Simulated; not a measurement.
**MgF2 (P4_2/mnm): V_F-H, q = 0**

One charge state (0) of a complex in MgF2 (P4_2/mnm), run in a cell of 72 host atoms with 1 F taken out and 1 H put in.

Program: an electronic-structure code. Level of theory: plane-wave PAW DFT, PBEsol; relaxation and single points of a defect supercell. Results are calculated unless marked as measured.

### Step 1. The starting structure

The cell holds 72 atoms: 24 Mg, 47 F and 1 H. Its edges and angles: a = 9.279 Å, b = 9.279 Å, c = 9.191 Å, α = 90.0°, β = 90.0°, γ = 90.0°. It derives from MgF2 (space group P4_2/mnm). Nearest the centre at fractional (0.402, 0.598, 0.500): H72 at 0.28 Å, Mg25 at 1.99 Å, Mg67 at 2.00 Å, Mg61 at 2.00 Å, F47 at 2.58 Å, F34 at 2.82 Å, F28 at 2.82 Å, F15 at 2.82 Å.

Screening for the image-charge correction: ε∞ = (2.03, 2.03, 2.06), ε0 = (5.73, 5.73, 4.84), from a response run on this crystal (DFPT, PBEsol) at that run's own cell.

The cell's shortest repeat is 9.2 Å.

The total moment is held at 2 μB.

### Step 2. Relaxing the atoms, PBEsol

Random displacements of about 0.05 Å break the site symmetry at the start, so that the relaxation can reach a distorted minimum if there is one. Forces are taken at one point at (¼, ¼, ¼). The moment is locked at 2 μB to get this spin state; other moments, where tried, are runs of their own.

The input, q0_M2.relax/input.yaml:

```yaml
crystal:
  lattice:
    - [9.27873723, 0.0, 0.0]
    - [0.0, 9.27873723, 0.0]
    - [0.0, 0.0, 9.19092355]
  atoms:
    - { symbol: Mg, position: [0.25, 0.25, 0.16666667] }
    - { symbol: Mg, position: [0.0, 0.0, 0.0] }
    - { symbol: F, position: [0.34826869, 0.34826869, 0.0] }
    - { symbol: F, position: [0.40173131, 0.09826869, 0.16666667] }
    - { symbol: F, position: [0.15173131, 0.15173131, 0.0] }
    - { symbol: F, position: [0.09826869, 0.40173131, 0.16666667] }
    - { symbol: Mg, position: [0.25, 0.25, 0.5] }
    - { symbol: Mg, position: [0.0, 0.0, 0.33333333] }
    - { symbol: F, position: [0.34826869, 0.34826869, 0.33333333] }
    - { symbol: F, position: [0.40173131, 0.09826869, 0.5] }
    - { symbol: F, position: [0.15173131, 0.15173131, 0.33333333] }
    - { symbol: F, position: [0.09826869, 0.40173131, 0.5] }
    - { symbol: Mg, position: [0.25, 0.25, 0.83333333] }
    - { symbol: Mg, position: [0.0, 0.0, 0.66666667] }
    - { symbol: F, position: [0.34826869, 0.34826869, 0.66666667] }
    - { symbol: F, position: [0.40173131, 0.09826869, 0.83333333] }
    - { symbol: F, position: [0.15173131, 0.15173131, 0.66666667] }
    - { symbol: F, position: [0.09826869, 0.40173131, 0.83333333] }
    - { symbol: Mg, position: [0.25, 0.75, 0.16666667] }
    - { symbol: Mg, position: [0.0, 0.5, 0.0] }
    - { symbol: F, position: [0.34826869, 0.84826869, 0.0] }
    - { symbol: F, position: [0.40173131, 0.59826869, 0.16666667] }
    - { symbol: F, position: [0.15173131, 0.65173131, 0.0] }
    - { symbol: F, position: [0.09826869, 0.90173131, 0.16666667] }
    - { symbol: Mg, position: [0.25, 0.75, 0.5] }
    - { symbol: Mg, position: [0.0, 0.5, 0.33333333] }
    - { symbol: F, position: [0.34826869, 0.84826869, 0.33333333] }
    - { symbol: F, position: [0.15173131, 0.65173131, 0.33333333] }
    - { symbol: F, position: [0.09826869, 0.90173131, 0.5] }
    - { symbol: Mg, position: [0.25, 0.75, 0.83333333] }
    - { symbol: Mg, position: [0.0, 0.5, 0.66666667] }
    - { symbol: F, position: [0.34826869, 0.84826869, 0.66666667] }
    - { symbol: F, position: [0.40173131, 0.59826869, 0.83333333] }
    - { symbol: F, position: [0.15173131, 0.65173131, 0.66666667] }
    - { symbol: F, position: [0.09826869, 0.90173131, 0.83333333] }
    - { symbol: Mg, position: [0.75, 0.25, 0.16666667] }
    - { symbol: Mg, position: [0.5, 0.0, 0.0] }
    - { symbol: F, position: [0.84826869, 0.34826869, 0.0] }
    - { symbol: F, position: [0.90173131, 0.09826869, 0.16666667] }
    - { symbol: F, position: [0.65173131, 0.15173131, 0.0] }
    - { symbol: F, position: [0.59826869, 0.40173131, 0.16666667] }
    - { symbol: Mg, position: [0.75, 0.25, 0.5] }
    - { symbol: Mg, position: [0.5, 0.0, 0.33333333] }
    - { symbol: F, position: [0.84826869, 0.34826869, 0.33333333] }
    - { symbol: F, position: [0.90173131, 0.09826869, 0.5] }
    - { symbol: F, position: [0.65173131, 0.15173131, 0.33333333] }
    - { symbol: F, position: [0.59826869, 0.40173131, 0.5] }
    - { symbol: Mg, position: [0.75, 0.25, 0.83333333] }
    - { symbol: Mg, position: [0.5, 0.0, 0.66666667] }
    - { symbol: F, position: [0.84826869, 0.34826869, 0.66666667] }
    - { symbol: F, position: [0.90173131, 0.09826869, 0.83333333] }
    - { symbol: F, position: [0.65173131, 0.15173131, 0.66666667] }
    - { symbol: F, position: [0.59826869, 0.40173131, 0.83333333] }
    - { symbol: Mg, position: [0.75, 0.75, 0.16666667] }
    - { symbol: Mg, position: [0.5, 0.5, 0.0] }
    - { symbol: F, position: [0.84826869, 0.84826869, 0.0] }
    - { symbol: F, position: [0.90173131, 0.59826869, 0.16666667] }
    - { symbol: F, position: [0.65173131, 0.65173131, 0.0] }
    - { symbol: F, position: [0.59826869, 0.90173131, 0.16666667] }
    - { symbol: Mg, position: [0.75, 0.75, 0.5] }
    - { symbol: Mg, position: [0.5, 0.5, 0.33333333] }
    - { symbol: F, position: [0.84826869, 0.84826869, 0.33333333] }
    - { symbol: F, position: [0.90173131, 0.59826869, 0.5] }
    - { symbol: F, position: [0.65173131, 0.65173131, 0.33333333] }
    - { symbol: F, position: [0.59826869, 0.90173131, 0.5] }
    - { symbol: Mg, position: [0.75, 0.75, 0.83333333] }
    - { symbol: Mg, position: [0.5, 0.5, 0.66666667] }
    - { symbol: F, position: [0.84826869, 0.84826869, 0.66666667] }
    - { symbol: F, position: [0.90173131, 0.59826869, 0.83333333] }
    - { symbol: F, position: [0.65173131, 0.65173131, 0.66666667] }
    - { symbol: F, position: [0.59826869, 0.90173131, 0.83333333] }
    - { symbol: H, position: [0.380231, 0.619769, 0.5] }
  host:
    repeats: [2, 2, 3]
    atoms:
      - { symbol: Mg, position: [0.5, 0.5, 0.5] }
      - { symbol: Mg, position: [0.0, 0.0, 0.0] }
      - { symbol: F, position: [0.69653738, 0.69653738, 0.0] }
      - { symbol: F, position: [0.80346262, 0.19653738, 0.5] }
      - { symbol: F, position: [0.30346262, 0.30346262, 0.0] }
      - { symbol: F, position: [0.19653738, 0.80346262, 0.5] }
basis:
  ecutwfc: 420
  xc_grid: 2
hamiltonian:
  xc: pbesol
  pseudopotentials: { kind: paw, paw: { folder: soft_1 }, xc_functional: pbe }
kpoints:
  mp_grid: { grid: [1, 1, 1], shift: [0.25, 0.25, 0.25] }
magnetization:
  spin_polarized: true
  initial_magnetization: 2
  spin_locking: { lock_magnetization: hard }
scf:
  occupations: { method: fixed }
  max_iter: 60
output:
  forces: true
  charged_corrections:
    epsilon: [2.03, 2.03, 2.06]
    static_epsilon: [5.73, 5.73, 4.84]
    defect_position: [0.401731, 0.598269, 0.5]
relax:
  f_tol: 0.02
  max_steps: 80
  random_displacement: { amplitude: 0.05, seed: 4983 }
checkpoint:
  write: "../q0_M2.relax.run"
  compress: false
  write_wavefunctions: true
  write_every: 100000
```

Run with:

```sh
dft run input.yaml --threads 4 --pin off --max-ram 7536MiB --backend cpu --events-out ev --progress --plain --runs-dir out
```

Numbers of over 12 decimals in the logs are rounded to 6 here.

Log:

```text
[... repeated set-up lines and file paths are left out, and long positions are rounded to six places ...]
Engine: dft, aarch64-unknown-linux-gnu
Pseudopotentials: kind: paw
Pseudopotential: Mg, paw, valence charge 10, recommended cutoff 420 eV (normal), soft_1/Mg.paw
Pseudopotential: F, paw, valence charge 7, recommended cutoff 420 eV (normal), soft_1/F.paw
Pseudopotential: H, paw, valence charge 1, recommended cutoff 420 eV (normal), soft_1/H.paw
Functional definition: PBEsol
  exchange = pbesol_x
  correlation = pbesol_c
Crystal: 72 atoms, lattice volume = 791.292 Å³
Basis set: ecut = 420 eV, 15483 PW (Γ), exchange–correlation on 128×128×128 points (8 copies of the dense FFT grid, shifted against one another)
Bands: 358, of which v1, the nominal top of the filled ones, is band 285 counted from 1 (284 counted from 0)
Symmetry: 1 space group operations
k-points: 1
Non-local potential: Mg, projectors of the file, l = 0: 3, l = 1: 2, l = 2: 1
Non-local potential: F, projectors of the file, l = 0: 2, l = 1: 2, l = 2: 1
Non-local potential: H, projectors of the file, l = 0: 2, l = 1: 1
PAW form: soft (Blöchl's): semilocal exchange-correlation on the pseudo side does not see the compensation charge
PAW frozen core: Mg, regenerated for the run's functional, and the local potential with it (the file was generated under x = pbe(κ = 0.804, μ = 0.219515), c = pbe(β = 0.066725))
PAW frozen core: F, regenerated for the run's functional, and the local potential with it (the file was generated under x = pbe(κ = 0.804, μ = 0.219515), c = pbe(β = 0.066725))
PAW one-centre angular grid: Mg, 110 points (default); XC on 64 Gauss nodes
PAW one-centre angular grid: F, 110 points (default); XC on 64 Gauss nodes
PAW one-centre angular grid: H, 110 points (default); XC on 64 Gauss nodes
Initial density: superposition of atomic densities (chi_scale 0.1, normalization cell, long waves kept (reshape's long-wave potential 0.48 eV rms))
Starting moments: Σ|m| = 2 μB on 72 of 72 sites
Initial wavefunctions: pseudopotential atomic-orbital guess
Functional: x = pbesol(κ = 0.804, μ = 0.123457), c = pbesol(β = 0.046)
SCF iter   1: F=—  HF=-83665.683351 eV  |F-HF|=—  |Δ(HF+E_count)|=         —  Δρ=6.30e-2 (↑5.93e-2 ↓6.30e-2)  dr2=9.06e1  dr2_m=2.54e-1  M=2.000 μB ∫|m|=2.023 μB  β_m=0.30  ethr=3.10e-3  ⟨swp⟩=5.0  Hψ=2132  notcnv=0  defer=138
preconditioner: auto → Resta (q_TF=auto, 2.583 Å⁻¹)  ε∞=3.7  [insulator: Δε(μ)=0.182 eV  Ē_g=13.456 eV  n_scr=250 (ndim 8)  ℏωp=22.2 eV  f_vac=0.002  ε∞_Penn≈3.7]
spin=Collinear: Resta preconditioning applied to the charge; magnetization (m = ρ↑ − ρ↓) channel mixes plain (no charge-response kernel on spin).
SCF iter   2: F=—  HF=-83645.885305 eV  |F-HF|=—  |Δ(HF+E_count)|=    1.98e1  Δρ=3.70e-2 (↑3.38e-2 ↓3.70e-2)  dr2=3.41e1  dr2_m=6.35e-2  M=2.000 μB ∫|m|=2.004 μB  β_m=0.49  ethr=3.10e-3  ⟨swp⟩=2.5  Hψ=1298  notcnv=0  defer=138
SCF iter   3: F=—  HF=-83637.239013 eV  |F-HF|=—  |Δ(HF+E_count)|=    8.65e0  Δρ=1.75e-2 (↑1.16e-2 ↓1.75e-2)  dr2=6.66e0  dr2_m=3.13e-1  M=2.000 μB ∫|m|=2.020 μB  β_m=0.60  ethr=3.10e-3  ⟨swp⟩=2.5  Hψ=1302  notcnv=0  defer=142
SCF iter   4: F=—  HF=-83636.159336 eV  |F-HF|=—  |Δ(HF+E_count)|=    1.08e0  Δρ=8.10e-3 (↑6.33e-3 ↓8.10e-3)  dr2=2.18e0  dr2_m=2.84e-2  M=2.000 μB ∫|m|=2.008 μB  β_m=0.66  ethr=1.17e-3  ⟨swp⟩=3.5  Hψ=841  notcnv=0  defer=138
SCF iter   5: F=—  HF=-83635.936338 eV  |F-HF|=—  |Δ(HF+E_count)|=   2.23e-1  Δρ=7.17e-3 (↑2.62e-3 ↓7.17e-3)  dr2=1.03e0  dr2_m=7.22e-2  M=2.000 μB ∫|m|=2.020 μB  β_m=0.62  ethr=3.82e-4  ⟨swp⟩=3.0  Hψ=1337  notcnv=0  defer=142
SCF iter   6: F=—  HF=-83635.818936 eV  |F-HF|=—  |Δ(HF+E_count)|=   1.17e-1  Δρ=4.09e-3 (↑1.19e-3 ↓4.09e-3)  dr2=3.54e-1  dr2_m=3.06e-2  M=2.000 μB ∫|m|=2.017 μB  β_m=0.72  ethr=1.80e-4  ⟨swp⟩=2.5  Hψ=878  notcnv=0  defer=142
SCF iter   7: F=—  HF=-83635.794702 eV  |F-HF|=—  |Δ(HF+E_count)|=   2.42e-2  Δρ=1.35e-3 (↑5.86e-4 ↓1.35e-3)  dr2=3.00e-2  dr2_m=3.16e-3  M=2.000 μB ∫|m|=2.013 μB  β_m=0.79  ethr=6.21e-5  ⟨swp⟩=3.0  Hψ=734  notcnv=0  defer=142
SCF iter   8: F=—  HF=-83635.797685 eV  |F-HF|=—  |Δ(HF+E_count)|=   2.98e-3  Δρ=9.78e-4 (↑3.80e-4 ↓9.78e-4)  dr2=1.90e-2  dr2_m=1.12e-3  M=2.000 μB ∫|m|=2.012 μB  β_m=0.76  ethr=5.26e-6  ⟨swp⟩=2.5  Hψ=1014  notcnv=0  defer=142
SCF iter   9: F=—  HF=-83635.797238 eV  |F-HF|=—  |Δ(HF+E_count)|=   4.47e-4  Δρ=4.20e-4 (↑1.82e-4 ↓4.20e-4)  dr2=3.37e-3  dr2_m=3.51e-4  M=2.000 μB ∫|m|=2.013 μB  β_m=0.83  ethr=3.33e-6  ⟨swp⟩=2.0  Hψ=589  notcnv=0  defer=142
SCF iter  10: F=—  HF=-83635.799156 eV  |F-HF|=—  |Δ(HF+E_count)|=   1.92e-3  Δρ=3.27e-4 (↑1.19e-4 ↓3.27e-4)  dr2=2.02e-3  dr2_m=1.66e-4  M=2.000 μB ∫|m|=2.013 μB  β_m=0.78  ethr=5.92e-7  ⟨swp⟩=2.0  Hψ=942  notcnv=0  defer=142
SCF iter  11: F=—  HF=-83635.799141 eV  |F-HF|=—  |Δ(HF+E_count)|=   1.56e-5  Δρ=2.16e-4 (↑5.13e-5 ↓2.16e-4)  dr2=9.57e-4  dr2_m=7.35e-5  M=2.000 μB ∫|m|=2.012 μB  β_m=0.66  ethr=3.55e-7  ⟨swp⟩=2.0  Hψ=875  notcnv=0  defer=142
SCF iter  12: F=—  HF=-83635.799096 eV  |F-HF|=—  |Δ(HF+E_count)|=   4.47e-5  Δρ=1.03e-4 (↑2.27e-5 ↓1.03e-4)  dr2=2.27e-4  dr2_m=1.60e-5  M=2.000 μB ∫|m|=2.012 μB  β_m=0.68  ethr=1.68e-7  ⟨swp⟩=1.0  Hψ=584  notcnv=0  defer=142
SCF iter  13: F=—  HF=-83635.799086 eV  |F-HF|=—  |Δ(HF+E_count)|=   1.03e-5  Δρ=2.81e-5 (↑1.06e-5 ↓2.81e-5)  dr2=1.37e-5  dr2_m=8.95e-7  M=2.000 μB ∫|m|=2.012 μB  β_m=0.59  ethr=3.98e-8  ⟨swp⟩=1.5  Hψ=585  notcnv=0  defer=142
SCF iter  14: F=-83635.799084 eV  HF=-83635.799084 eV  |F-HF|=3.47e-7  |Δ(HF+E_count)|=   1.25e-6  Δρ=5.73e-6 (↑3.38e-6 ↓5.73e-6)  dr2=6.81e-7  dr2_m=3.70e-8  M=2.000 μB ∫|m|=2.012 μB  ethr=1.75e-9  ⟨swp⟩=3.0  Hψ=1672  notcnv=0
SCF 1 converged in 14 iterations: F = -83635.799084 eV  dr2 = 6.81e-7
  greatest PAW one-centre occupation: 1.000 electrons in one spin orbital (limit 2), on the Mg atom at site 42 (counted from 0), in its partial waves of l = 0
relax step   1: F+E_penalty+E_count = -83635.79908404 eV  Δ(F+E_penalty+E_count) = +0.000e0 eV  max|allowed force component| = 2.593e0 eV/Å  Δτ_max = 0.0000 Å  (14 SCF iters, dr2 threshold 1.00e-5 eV, accepted)
[... the SCF cycles and remarks between the steps are left out from here to the last step ...]
relax step   2: F+E_penalty+E_count = -83636.84377213 eV  Δ(F+E_penalty+E_count) = -1.045e0 eV  max|allowed force component| = 1.838e0 eV/Å  Δτ_max = 0.1129 Å  (7 SCF iters, dr2 threshold 1.00e-4 eV, accepted)
[...]
relax step  23: F+E_penalty+E_count = -83638.89018754 eV  Δ(F+E_penalty+E_count) = -7.979e-3 eV  max|allowed force component| = 8.313e-2 eV/Å  Δτ_max = 0.1995 Å  (8 SCF iters, dr2 threshold 3.96e-6 eV, accepted)
relax step  24: F+E_penalty+E_count = -83638.90520847 eV  Δ(F+E_penalty+E_count) = -1.502e-2 eV  max|allowed force component| = 5.158e-2 eV/Å  Δτ_max = 0.1970 Å  (6 SCF iters, dr2 threshold 6.91e-6 eV, accepted)
relax step  25: F+E_penalty+E_count = -83638.92155031 eV  Δ(F+E_penalty+E_count) = -1.634e-2 eV  max|allowed force component| = 5.030e-2 eV/Å  Δτ_max = 0.1951 Å  (8 SCF iters, dr2 threshold 1.02e-6 eV, accepted)
relax step  26: F+E_penalty+E_count = -83638.93429364 eV  Δ(F+E_penalty+E_count) = -1.274e-2 eV  max|allowed force component| = 4.085e-2 eV/Å  Δτ_max = 0.1932 Å  (8 SCF iters, dr2 threshold 9.74e-7 eV, accepted)
relax step  27: F+E_penalty+E_count = -83638.94187660 eV  Δ(F+E_penalty+E_count) = -7.583e-3 eV  max|allowed force component| = 5.376e-2 eV/Å  Δτ_max = 0.1911 Å  (7 SCF iters, dr2 threshold 1.10e-6 eV, accepted)
relax step  28: F+E_penalty+E_count = -83638.94251617 eV  Δ(F+E_penalty+E_count) = -6.396e-4 eV  max|allowed force component| = 5.755e-2 eV/Å  Δτ_max = 0.0210 Å  (5 SCF iters, dr2 threshold 1.91e-6 eV, accepted)
relax step  29: F+E_penalty+E_count = -83638.94624524 eV  Δ(F+E_penalty+E_count) = -3.729e-3 eV  max|allowed force component| = 8.601e-3 eV/Å  Δτ_max = 0.0715 Å  (6 SCF iters, dr2 threshold 3.31e-6 eV, accepted)
relax step  30: F+E_penalty+E_count = -83638.94624545 eV  Δ(F+E_penalty+E_count) = -2.043e-7 eV  max|allowed force component| = 8.613e-3 eV/Å  Δτ_max = 0.0000 Å  (4 SCF iters, accepted)
SCF iter   1: F=—  HF=-83638.929943 eV  |F-HF|=—  |Δ(HF+E_count)|=         —  Δρ=9.27e-4 (↑9.27e-4 ↓6.34e-4)  dr2=1.38e-3  dr2_m=4.01e-3  M=2.000 μB ∫|m|=2.035 μB  β_m=0.30  ethr=4.97e-6  ⟨swp⟩=5.5  Hψ=1318  notcnv=0  defer=142
SCF iter   2: F=—  HF=-83638.935571 eV  |F-HF|=—  |Δ(HF+E_count)|=   5.63e-3  Δρ=6.84e-4 (↑6.84e-4 ↓4.42e-4)  dr2=7.53e-4  dr2_m=2.11e-3  M=2.000 μB ∫|m|=2.035 μB  β_m=0.65  ethr=2.43e-7  ⟨swp⟩=2.5  Hψ=1048  notcnv=0  defer=142
SCF iter   3: F=—  HF=-83638.944570 eV  |F-HF|=—  |Δ(HF+E_count)|=   9.00e-3  Δρ=6.86e-5 (↑6.86e-5 ↓5.61e-5)  dr2=5.85e-5  dr2_m=4.49e-6  M=2.000 μB ∫|m|=2.035 μB  β_m=0.62  ethr=1.32e-7  ⟨swp⟩=3.5  Hψ=1355  notcnv=0  defer=140
SCF iter   4: F=—  HF=-83638.946364 eV  |F-HF|=—  |Δ(HF+E_count)|=   1.79e-3  Δρ=2.48e-5 (↑1.57e-5 ↓2.48e-5)  dr2=8.68e-6  dr2_m=1.34e-6  M=2.000 μB ∫|m|=2.035 μB  β_m=0.74  ethr=1.03e-8  ⟨swp⟩=2.0  Hψ=1030  notcnv=0  defer=136
SCF iter   5: F=—  HF=-83638.946367 eV  |F-HF|=—  |Δ(HF+E_count)|=   3.12e-6  Δρ=7.06e-6 (↑4.91e-6 ↓7.06e-6)  dr2=9.45e-7  dr2_m=1.17e-7  M=2.000 μB ∫|m|=2.035 μB  β_m=0.87  ethr=1.52e-9  ⟨swp⟩=2.0  Hψ=902  notcnv=0  defer=136
SCF iter   6: F=—  HF=-83638.946368 eV  |F-HF|=—  |Δ(HF+E_count)|=   6.43e-7  Δρ=3.10e-6 (↑2.86e-6 ↓3.10e-6)  dr2=1.59e-7  dr2_m=4.73e-9  M=2.000 μB ∫|m|=2.035 μB  β_m=0.77  ethr=1.66e-10  ⟨swp⟩=2.5  Hψ=958  notcnv=0  defer=136
SCF iter   7: F=-83638.946368 eV  HF=-83638.946368 eV  |F-HF|=3.84e-9  |Δ(HF+E_count)|=   7.68e-9  Δρ=8.53e-7 (↑7.90e-7 ↓8.53e-7)  dr2=1.01e-8  dr2_m=1.21e-9  M=2.000 μB ∫|m|=2.035 μB  ethr=1.75e-11  ⟨swp⟩=3.5  Hψ=1804  notcnv=0
SCF 31 converged in 7 iterations: F = -83638.946368 eV  dr2 = 1.01e-8
relax step  31: F+E_penalty+E_count = -83638.94636776 eV  Δ(F+E_penalty+E_count) = -1.223e-4 eV  max|allowed force component| = 1.203e-2 eV/Å  Δτ_max = 0.0467 Å  (7 SCF iters, accepted)
NSCF: frozen V_eff on 1 k-points
the band table was solved once a step of the walk had ended and its energy, with any forces and stress, was formed, with the checks that follow a solve (3020 applications of the Hamiltonian). They found nothing against the state; [...]
SCF converged after 7 iterations
Stability checked in part: among states of this total moment the steps that led to this state did not find it unstable. No probe was made; neither looks for a lower state of another moment (fixed_total_moment; see scf.lower_state_search)
Magnetization: 2.0000 μB (286.0000 up, 284.0000 down)
Absolute magnetization: 2.0322 μB (∫|ρ↑−ρ↓|, with the PAW one-centre terms)
Spin contamination: 0.0025 ħ² per cell (⟨S²⟩ above its minimum at these occupations)
Per-site moments (μB) at R_I (Å): [(0.000892832, 0.819546), (4.517573048718635e-5, 0.817879), (0.026566, 0.825386), [... 69 left out ...]
Free energy (F): -83638.946368 eV
Harris-Foulkes:  -83638.946368 eV  (|F-HF|=3.84e-9)
Internal energy: -83638.946368 eV  (E = F + TS)
E sigma→0 (E₀):  -83638.946368 eV
Fermi energy:    7.292846 (↑ 7.292846, ↓ 2.024621) eV
--- Per-component energies (eV) ---
  E_band       = -9894.099885
  E_kinetic    = 11063.083535
  E_local      = -66351.333341  (includes V_loc(G=0)·N_el)
  E_nonlocal   = 8801.198209
  E_hartree    = 23254.579818
  E_xc         = -4239.749156
  E_vxc        = -5476.566979  (∫ρ·V_xc dr)
  E_paw        = -16276.702125  (= ΣΔE_a)
  E_vpaw       = -4439.676626  (= ΣTr[D̂ρ^β])
  E_aug_tail   = 0.029084  (compensation charges beyond the density's cutoff)
  E_ewald      = -39893.459892
  E_core_change = 3.407501  (= ΣΔE_core)
  E_smearing   = -0.000000  (= −TS)
  E_closure    = 0.000000  (closes the sum)
  Σ components = -83638.946368   (vs F -83638.946368, Δ=0.00e0)
--- Forces (eV/Å), atoms counted from 1 ---
  atom   1  Mg    -0.00644104     0.00317693     0.00117486
  atom   2  Mg    -0.00143792     0.00209992    -0.00222546
  [... 12 atoms left out ...]
  atom  15  F      0.00004872    -0.00242402     0.00119912
  [... 9 atoms left out ...]
  atom  25  Mg     0.00524030    -0.00128560     0.00558876
  [... 2 atoms left out ...]
  atom  28  F     -0.00291760    -0.00086469    -0.01074426
  [... 3 atoms left out ...]
  atom  32  F      0.00030960     0.00251071     0.00089668
  [... 1 atom left out ...]
  atom  34  F     -0.00206585     0.00187732     0.00099305
  [... 12 atoms left out ...]
  atom  47  F      0.00318714    -0.00351733    -0.00241585
  [... 13 atoms left out ...]
  atom  61  Mg     0.00048121     0.00338662     0.00385874
  [... 5 atoms left out ...]
  atom  67  Mg    -0.00028788     0.00247891    -0.00386402
  [... 2 atoms left out ...]
  atom  70  F      0.00252854     0.00261292     0.00196627
  [... 1 atom left out ...]
  atom  72  H     -0.00773345    -0.00184210     0.00391119
  max |Σ_I F_I| component: 1.86e-5 eV/Å
--- Band table (eV) ---
  k-point 0 ↑: bands = ["-68.4634", "-68.4488", "-68.4016", "-68.4000", [... 350 left out ...] "17.7003", "17.7246", "17.7663", "17.8439"]
  k-point 0 ↓: bands = ["-68.4422", "-68.4284", "-68.3992", "-68.3887", [... 350 left out ...] "17.7280", "17.7953", "17.8252", "17.8869"]
--- Relaxed structure (31 steps of the walk, 31 accepted, 0 SCFs on fresh bases) ---
  F+E_penalty+E_count = -83638.94636776 eV   max|allowed force component| = 1.203e-2 eV/Å
  atoms:
    - { symbol: Mg, position: [0.250207, 0.248942, 0.171258] }
    - { symbol: Mg, position: [0.001919, 0.001579, 0.004601] }
    [... 12 atoms left out ...]
    - { symbol: F, position: [0.348292, 0.351908, 0.671953] }
    [... 9 atoms left out ...]
    - { symbol: Mg, position: [0.250843, 0.751541, 0.504875] }
    [... 2 atoms left out ...]
    - { symbol: F, position: [0.152768, 0.652772, 0.338186] }
    [... 3 atoms left out ...]
    - { symbol: F, position: [0.349919, 0.849573, 0.671004] }
    [... 1 atom left out ...]
    - { symbol: F, position: [0.154871, 0.651308, 0.671300] }
    [... 12 atoms left out ...]
    - { symbol: F, position: [0.596312, 0.404287, 0.506443] }
    [... 13 atoms left out ...]
    - { symbol: Mg, position: [0.504256, 0.502772, 0.337427] }
    [... 5 atoms left out ...]
    - { symbol: Mg, position: [0.500493, 0.503336, 0.673447] }
    [... 2 atoms left out ...]
    - { symbol: F, position: [0.653327, 0.654033, 0.672062] }
    [... 1 atom left out ...]
    - { symbol: H, position: [0.250964, 0.501534, 0.157125] }
```

Elapsed: 14 min, on 4 threads of Arm Neoverse V1, shared host; peak memory 3.1 GiB; 53 min of CPU time.

(Part 1 of 2 ends here.)

[Logs are printed without paths, hosts, clocks, repeated set-up lines and the standing remarks that a program may print on its own settings, such as how far it seeks lower states.]

[Hosts, paths, dates, database ids (printed as entryN), source tags and the programs' standing remarks are cut or masked in the printed files.]

[A defect's name tells the site on which it was built; relaxed atoms can leave that site.]

[For some hosts the program warned that the k-mesh of the response run may be too coarse for force constants and the static dielectric constant; such warnings are not shown here.]
